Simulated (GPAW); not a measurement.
## Energy-loss spectra of GaAs at finite momentum

What would EELS show for GaAs at finite q?

Program: GPAW 26.7.0. Level of theory: DFT, PBE, plane-wave PAW (GPAW data sets), scalar-relativistic, RPA, finite momentum transfer. Results are calculated unless marked as measured.

This is a report of a sequence of runs, with most program output left out.

**1. Starting point**

It takes space group F-43m (No. 216, cubic). Conventional cell: a = 5.654 Å, b = 5.654 Å, c = 5.654 Å, α = 90.00°, β = 90.00°, γ = 90.00°. As has 4 Ga at 2.45 Å nearest. Nearest to Ga lie 4 As at 2.45 Å. Farther neighbours are not listed.

**2. Ground state**

First the ground state: is it a metal or has it a gap?

This step: DFT, PBE, plane-wave PAW (GPAW data sets), scalar-relativistic, ground state (GPAW 26.7.0).

Input file gs.py:

```python
from ase import Atoms
from ase.dft.bandgap import bandgap
from gpaw import GPAW, PW, FermiDirac

atoms = Atoms(['As', 'Ga'],
              cell=[[0.000000000000, 2.826850000000, 2.826850000000],
                    [2.826850000000, 0.000000000000, 2.826850000000],
                    [2.826850000000, 2.826850000000, 0.000000000000]],
              scaled_positions=[[0.750000000000, 0.750000000000, 0.750000000000],
                                [0.000000000000, 0.000000000000, 0.000000000000]],
              pbc=[True, True, True])
atoms.calc = GPAW(mode=PW(500), xc='PBE', kpts={'size': (7, 7, 7), 'gamma': True},
                  occupations=FermiDirac(0.05), maxiter=150, txt='gs.txt')
print('energy (eV)', atoms.get_potential_energy())
print('Fermi level (eV)', atoms.calc.get_fermi_level())
print('valence electrons', atoms.calc.get_number_of_electrons())
print('gap (eV)', bandgap(atoms.calc, output=None)[0])
print('direct gap (eV)', bandgap(atoms.calc, direct=True, output=None)[0])
atoms.calc.write('gs.gpw')
```

On the command line:

```console
> OMP_NUM_THREADS=1 python gs.py
```

Elapsed: 3.9 s, on 1 thread of Arm Neoverse V2, shared host; peak memory 0.13 GiB.

Numbers from this step:

```
energy                 : -8.223 eV
Fermi energy           : 5.245 eV
gap on the k-mesh      : 0.5859 eV
direct gap on the mesh : 0.5859 eV
electrons              : 8
```

There is a gap, 0.59 eV on this mesh (points off the mesh can give less).

**3. Bands for the response**

At the fixed density, many empty bands are solved on the mesh of the response, since the spectrum sums over them.

This step: DFT, PBE, plane-wave PAW (GPAW data sets), scalar-relativistic, bands at fixed density (GPAW 26.7.0).

Input file nscf.py:

```python
from ase.dft.bandgap import bandgap
from gpaw import GPAW, FermiDirac

calc = GPAW('gs.gpw').fixed_density(kpts={'size': (11, 11, 11), 'gamma': True}, nbands=34, convergence={'bands': 28},
                                    occupations=FermiDirac(0.001), txt='nscf.txt')
print('gap (eV)', bandgap(calc, output=None)[0])
print('direct gap (eV)', bandgap(calc, direct=True, output=None)[0])
print('top band over the Fermi level (eV)', min(calc.get_eigenvalues(kpt=k)[27] for k in range(len(calc.get_ibz_k_points()))) - calc.get_fermi_level())
calc.write('full.gpw', mode='all')
```

On the command line:

```console
> OMP_NUM_THREADS=1 python nscf.py
```

The job ended after 33 s (1 thread; peak memory 0.18 GiB).

**4. Loss at finite momentum**

At finite momentum transfer the loss function −Im 1/ε shows plasmons and single-particle transitions.

This step: DFT, PBE, plane-wave PAW (GPAW data sets), scalar-relativistic, RPA, finite momentum transfer (GPAW 26.7.0).

Input file eels.py:

```python
import numpy as np
from gpaw.response.df import DielectricFunction

df = DielectricFunction('full.gpw', frequencies={'type': 'nonlinear', 'domega0': 0.03, 'omega2': 8},
                        ecut=60,
                        eta=0.15,
                        nbands=28,
                        txt='df.txt')
for i, q_c in enumerate([[0.0909090909, 0.0000000000, 0.0000000000], [0.2727272727, 0.0000000000, 0.0000000000], [0.5454545455, 0.0000000000, 0.0000000000]]):
    df.get_eels_spectrum(xc='RPA', q_c=np.array(q_c), filename=f'eels_{i}.csv')
```

On the command line:

```console
> OMP_NUM_THREADS=1 python eels.py
```

Run time: 22 s. Hardware: 1 thread; peak memory 0.27 GiB.

This step gave:

```
centre of weight of the strongest loss peak in the window : 16.79 eV
```

The momentum lies along (-0.58, 0.58, 0.58); shown as far as the bands summed reach, 28 eV; sum at mesh points, not converged in k. Loss function −Im 1/ε(q,E) against energy loss; read off at these points:

| energy loss (eV) | q = 0.17 Å⁻¹ | q = 0.52 Å⁻¹ | q = 1.05 Å⁻¹ |
| --- | --- | --- | --- |
| 0.0 | 0 | 0 | 0 |
| 1.0 | 0.00240 | 0.00141 | 0.00112 |
| 2.0 | 0.0147 | 0.00355 | 0.00300 |
| 3.0 | 0.0457 | 0.0149 | 0.00948 |
| 4.0 | 0.0515 | 0.0444 | 0.0235 |
| 5.0 | 0.0700 | 0.0607 | 0.0545 |
| 6.0 | 0.116 | 0.0972 | 0.0816 |
| 7.0 | 0.124 | 0.120 | 0.0861 |
| 8.0 | 0.179 | 0.156 | 0.129 |
| 9.0 | 0.283 | 0.204 | 0.177 |
| 10.0 | 0.305 | 0.317 | 0.193 |
| 11.0 | 0.459 | 0.348 | 0.221 |
| 12.0 | 0.547 | 0.504 | 0.310 |
| 13.0 | 0.859 | 0.649 | 0.383 |
| 14.0 | 1.50 | 0.962 | 0.445 |
| 15.0 | 2.29 | 1.34 | 0.566 |
| 16.0 | 2.74 | 2.18 | 0.703 |
| 16.3 | 3.36 | 2.19 | 0.830 |
| 17.0 | 3.14 | 2.47 | 0.878 |
| 17.8 | 2.75 | 3.15 | 1.06 |
| 18.0 | 2.59 | 3.01 | 1.09 |
| 19.0 | 1.93 | 2.16 | 1.25 |
| 20.0 | 1.19 | 1.58 | 1.25 |
| 21.0 | 0.788 | 1.14 | 1.68 |
| 22.0 | 0.525 | 0.826 | 1.92 |
| 22.4 | 0.441 | 0.685 | 2.10 |
| 23.0 | 0.397 | 0.655 | 1.85 |
| 24.0 | 0.332 | 0.467 | 1.23 |
| 25.0 | 0.295 | 0.374 | 0.832 |
| 26.0 | 0.296 | 0.327 | 0.643 |
| 27.0 | 0.244 | 0.204 | 0.374 |
| 28.0 | 0.223 | 0.176 | 0.277 |

The loss function −Im 1/ε(q,E) (q = 0.17 Å⁻¹) has its highest peak at 16.3 eV.

**5. Results**

| Property | Result |
| --- | --- |
| centre of weight of the strongest loss peak in the window (loss at finite momentum, q = 0.17 per Å) | 16.8 eV |

**Reading.** At q = 0.17 Å⁻¹ the loss function has distinct maxima near 16.3 eV. Heights and fine structure depend on the k-mesh and the broadening typed. The window ends at 28 eV, and stronger loss can lie above it. Excitons are missing, and the PBE gap sets the onset of loss too low as a rule. Besides steps told in other documents, this task had 1 run with a known fault of program or setting; those not told in a step above aren't shown.

[Machine, clock and banner lines and Python warnings are left out of the logs.]

[Logs are printed without paths, hosts, clocks, repeated set-up lines and the standing remarks that a program may print on its own settings, such as how far it seeks lower states.]

[Hosts, paths, dates, database ids (printed as entryN), source tags and the programs' standing remarks are cut or masked in the printed files.]
